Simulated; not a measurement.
**Collinear magnetic orders of MnAs**

Does MnAs prefer parallel or opposed moments?

Calculated with an electronic-structure code; PBEsol; plane-wave spin-polarised DFT, collinear, PAW, self-consistent single point; PAW set soft_1.

**What experiment says.**

“Tunable Second-Order Structural Transition in As-Deficient MnAs” (2024, arxiv:2408.07781) quotes from earlier work for MnAs, hexagonal NiAs-type (stoichiometric single crystal from earlier work, 0 K): moment (saturation moment per Mn at 0 K, earlier single crystal) 3.4 ± 0.03 μB [literature value quoted from ref. [15]; 0 K value is necessarily extrapolated].

Report form: the programs' logs are mostly left out.

The database entry behind the starting cell differs from later determinations by our own check (0.1 to 0.3 % short, probably kX units), so it need not match the best structure at ambient conditions.

**1. Starting point**

The structure is hexagonal, space group P6_3/mmc (No. 194). The conventional cell has a = 3.710 Å, b = 3.710 Å, c = 5.691 Å, α = 90.00°, β = 90.00°, γ = 120.00°. Nearest to Mn lie 6 As at 2.57 Å and 2 Mn at 2.85 Å. As has 6 Mn at 2.57 Å nearest. Farther neighbours are not listed.

**2. Order 1, typed as ferro ++**

A self-consistent run from these starting moments shows which magnetic state they lead to.

All moments start parallel, the simplest order.

input.yaml reads:

```yaml
crystal:
  lattice:
    - [3.71, 0.0, 0.0]
    - [-1.855, 3.212954248, 0.0]
    - [0.0, 0.0, 5.691]
  atoms:
    - { symbol: Mn, position: [0.0, 0.0, 0.0], spin: 3.5 }
    - { symbol: Mn, position: [0.0, 0.0, 0.5], spin: 3.5 }
    - { symbol: As, position: [0.3333333333, 0.6666666667, 0.25] }
    - { symbol: As, position: [0.6666666667, 0.3333333333, 0.75] }
magnetization:
  spin_polarized: true
kpoints:
  mp_grid: { grid: [12, 12, 8] }
hamiltonian:
  xc: pbesol
  pseudopotentials: { kind: paw, paw: { folder: soft_1 }, xc_functional: pbe }
scf:
  occupations: { method: fermi_dirac, width: 0.1 }
  lower_state_search: "off"
checkpoint:
  write: ground.run
  compress: false
  write_wavefunctions: false
  write_every: 100000
```

The run is started by

```
$ dft run input.yaml --threads 4 --pin off --max-ram 8192MiB --backend cpu --events-out ev --progress --plain --runs-dir out
```

It took 6.4 s on 4 threads of Intel Xeon Platinum 8488C (Sapphire Rapids), shared host; peak memory 0.64 GiB.

Site moment by atom:

| atom | site moment (μB) |
| --- | --- |
| Mn1 | 3.09 |
| Mn2 | 3.09 |
| As3 | -0.12 |
| As4 | -0.12 |

The run ends ferromagnetic, with moments up to 3.09 μB.

**3. Order 2, typed as antiferro +−**

Now an order with opposed moments, at the same cutoff and smearing.

Edit input.yaml of step 2 so:

```diff
@@ -7,3 +7,3 @@
     - { symbol: Mn, position: [0.0, 0.0, 0.0], spin: 3.5 }
-    - { symbol: Mn, position: [0.0, 0.0, 0.5], spin: 3.5 }
+    - { symbol: Mn, position: [0.0, 0.0, 0.5], spin: -3.5 }
     - { symbol: As, position: [0.3333333333, 0.6666666667, 0.25] }
```

Elapsed: 11 s, on 4 threads; peak memory 0.76 GiB.

Site moment by atom:

| atom | site moment (μB) |
| --- | --- |
| Mn1 | 2.94 |
| Mn2 | -2.94 |
| As3 | 0.00 |
| As4 | 0.00 |

The run ends antiferromagnetic, with moments up to 2.94 μB, 30.4 meV an atom above the first run in free energy.

**4. Order 3, typed as antiferro q=(0,1/2,1/2) +−+−**

Wavevectors q are in fractions of the reciprocal vectors of the first cell as typed.

The cell is doubled to 8 atoms to hold this order.

input.yaml, the sections that differ from step 3:

```yaml
crystal:
  lattice:
    - [3.71, 0.0, 0.0]
    - [-3.71, 6.425908496, 0.0]
    - [-1.855, 3.212954248, 5.691]
  atoms:
    - { symbol: Mn, position: [0.0, 0.0, 0.0], spin: 3.5 }
    - { symbol: Mn, position: [0.0, 0.5, 0.0], spin: -3.5 }
    - { symbol: Mn, position: [0.0, 0.75, 0.5], spin: 3.5 }
    - { symbol: Mn, position: [0.0, 0.25, 0.5], spin: -3.5 }
    - { symbol: As, position: [0.3333333333, 0.2083333333, 0.25] }
    - { symbol: As, position: [0.3333333333, 0.7083333333, 0.25] }
    - { symbol: As, position: [0.6666666667, 0.7916666666, 0.75] }
    - { symbol: As, position: [0.6666666667, 0.2916666666, 0.75] }
kpoints:
  mp_grid: { grid: [14, 7, 14] }
# magnetization, hamiltonian, scf, checkpoint: as in step 3
```

Wall time 42 s (4 threads); peak memory 2.6 GiB; 2.7 min of CPU time.

Site moment by atom:

| atom | site moment (μB) |
| --- | --- |
| Mn1 | 3.02 |
| Mn2 | -3.02 |
| Mn3 | 3.02 |
| Mn4 | -3.02 |
| As5 | 0.03 |
| As6 | -0.03 |
| As7 | 0.00 |
| As8 | 0.00 |

The run ends antiferromagnetic, with moments up to 3.02 μB, 45.6 meV an atom above the first run in free energy.

**5. Start 4: antiferro q=(0,1/2,0) +−+−**

This order needs a doubled cell of 8 atoms.

This run holds the same structure in another cell (c 6.793 → 5.691 Å, α 56.9 → 90.0°, β 105.8 → 90.0°).

input.yaml, the sections that differ from step 4:

```yaml
crystal:
  lattice:
    - [3.71, 0.0, 0.0]
    - [-3.71, 6.425908496, 0.0]
    - [0.0, 0.0, 5.691]
  atoms:
    - { symbol: Mn, position: [0.0, 0.0, 0.0], spin: 3.5 }
    - { symbol: Mn, position: [0.0, 0.5, 0.0], spin: -3.5 }
    - { symbol: Mn, position: [0.0, 0.0, 0.5], spin: 3.5 }
    - { symbol: Mn, position: [0.0, 0.5, 0.5], spin: -3.5 }
    - { symbol: As, position: [0.3333333333, 0.3333333334, 0.25] }
    - { symbol: As, position: [0.3333333333, 0.8333333333, 0.25] }
    - { symbol: As, position: [0.6666666667, 0.1666666666, 0.75] }
    - { symbol: As, position: [0.6666666667, 0.6666666666, 0.75] }
kpoints:
  mp_grid: { grid: [12, 6, 8] }
# magnetization, hamiltonian, scf, checkpoint: as in step 4
```

It took 33 s on 4 threads; peak memory 1.8 GiB.

The run ends antiferromagnetic, with moments up to 2.95 μB, 33.3 meV an atom above the first run in free energy.

**6. Start 5: antiferro q=(0,1/2,0) +−−+**

This order needs a doubled cell of 8 atoms.

Edit input.yaml of step 5 so:

```diff
@@ -8,4 +8,4 @@
     - { symbol: Mn, position: [0.0, 0.5, 0.0], spin: -3.5 }
-    - { symbol: Mn, position: [0.0, 0.0, 0.5], spin: 3.5 }
-    - { symbol: Mn, position: [0.0, 0.5, 0.5], spin: -3.5 }
+    - { symbol: Mn, position: [0.0, 0.0, 0.5], spin: -3.5 }
+    - { symbol: Mn, position: [0.0, 0.5, 0.5], spin: 3.5 }
     - { symbol: As, position: [0.3333333333, 0.3333333334, 0.25] }
```

Elapsed: 15 s, on 4 threads; peak memory 1.7 GiB; 59 s of CPU time.

The run ends antiferromagnetic, with moments up to 3.06 μB, 48.7 meV an atom above the first run in free energy.

**7. The states side by side**

Lowest of the starts tried; no proof of the ground state. Ranking, by row:

| typed order | final state | order kept | energy over the lowest (meV an atom) | energy (meV a magnetic atom) | largest moment (μB) | net moment (μB a cell) | atoms |
| --- | --- | --- | --- | --- | --- | --- | --- |
| ferro ++ | ferromagnetic | yes | 0 | 0 | 3.095 | 6.171 | 4 |
| antiferro +- | antiferromagnetic | yes | 30.4 | 60.8 | 2.945 | 0 | 4 |
| antiferro q=(0,1/2,0) +-+- | antiferromagnetic | yes | 33.28 | 66.57 | 2.954 | 0 | 8 |
| antiferro q=(0,1/2,1/2) +-+- | antiferromagnetic | yes | 45.58 | 91.16 | 3.022 | 0 | 8 |
| antiferro q=(0,1/2,0) +--+ | antiferromagnetic | yes | 48.73 | 97.46 | 3.065 | 0 | 8 |

**8. Do the couplings give these energies?**

Couplings from a run on the lowest state (constrained moments), the nearest shells, then any above a tenth of the largest J:

| pair | distance (Å) | mean J (meV) | range within the shell (meV) |
| --- | --- | --- | --- |
| Mn–Mn | 2.85 | 28.4 | 0 |
| Mn–Mn | 3.71 | 6.60 | 0 |
| Mn–Mn | 4.68 | -1.63 | 0 |
| Mn–Mn | 5.69 | -4.60 | 0 |
| Mn–Mn | 6.43 | -0.868 | 0 |
| Mn–Mn | 6.79 | -0.707 | 0 |
| Mn–Mn | 7.03 | 1.38 | 0 |
| Mn–Mn | 7.42 | 0.748 | 0 |

With E = −Σ J e·e over ordered pairs, summed pair by pair out to 11.35 Å, the orders cost (meV a magnetic atom):

| typed order | self-consistent | from the couplings |
| --- | --- | --- |
| ferro ++ | 0.0 | 0.0 |
| antiferro +- | 60.8 | 99.6 |
| antiferro q=(0,1/2,0) +-+- | 66.6 | 54.9 |
| antiferro q=(0,1/2,1/2) +-+- | 91.2 | 87.2 |
| antiferro q=(0,1/2,0) +--+ | 97.5 | 151.7 |

**9. What came out**

* lowest state found: ferromagnetic (typed ferro ++)
* largest site moment in that state: 3.09 μB
* net moment a cell in that state: 6.17 μB
* next state: antiferromagnetic, 60.8 meV a magnetic atom higher

What this shows: Of the runs that finished, the ferromagnetic state from the start «ferro ++» lies lowest, with moments up to 3.09 μB, 61 meV a magnetic atom below the next, an antiferromagnetic state. The moments on Mn change by no more than 5 % between the orders, so they keep their size. The couplings rank the orders otherwise than the self-consistent runs; why was not tested.

What this leaves open: The k meshes of the cells are not all equivalent, which blurs small differences. Only free energies at a smearing of 0.1 eV are compared; with states at the Fermi level the differences shift at zero width. Only 5 distinct end states were reached, which is no proof of the ground state: further patterns and wavevectors are not in the ranking. Computed site moments are spin alone, and a bulk measurement is set against the net moment of the parallel state; measured ones hold the orbital part as well. The cell is a database entry; whether it is the phase that this substance takes at low temperature was not checked, so the results belong to this structure alone. The program's own search for lower states was off in the run that this rests on.

Computed beside measured:

| quantity | measured | PBEsol |
| --- | --- | --- |
| moment (net of the parallel state, a Mn) (μB) | 3.4 | 3.09 (-9.2 %) |

Measured values from arxiv:2408.07781 (2024).

Verdict: The moment is off by -9.2 %. No cell relaxation is part of this session.

[Logs and program files are shortened in this print: banners, set-up blocks, solver, clock and traceback lines can be left out without a mark of their own.]

[Logs are printed without paths, hosts, clocks, repeated set-up lines and the standing remarks that a program may print on its own settings, such as how far it seeks lower states.]

[Hosts, paths, dates, database ids (printed as entryN), source tags and the programs' standing remarks are cut or masked in the printed files.]

[Where a cell is said to come from a database of computed structures, the database is the Materials Project.]
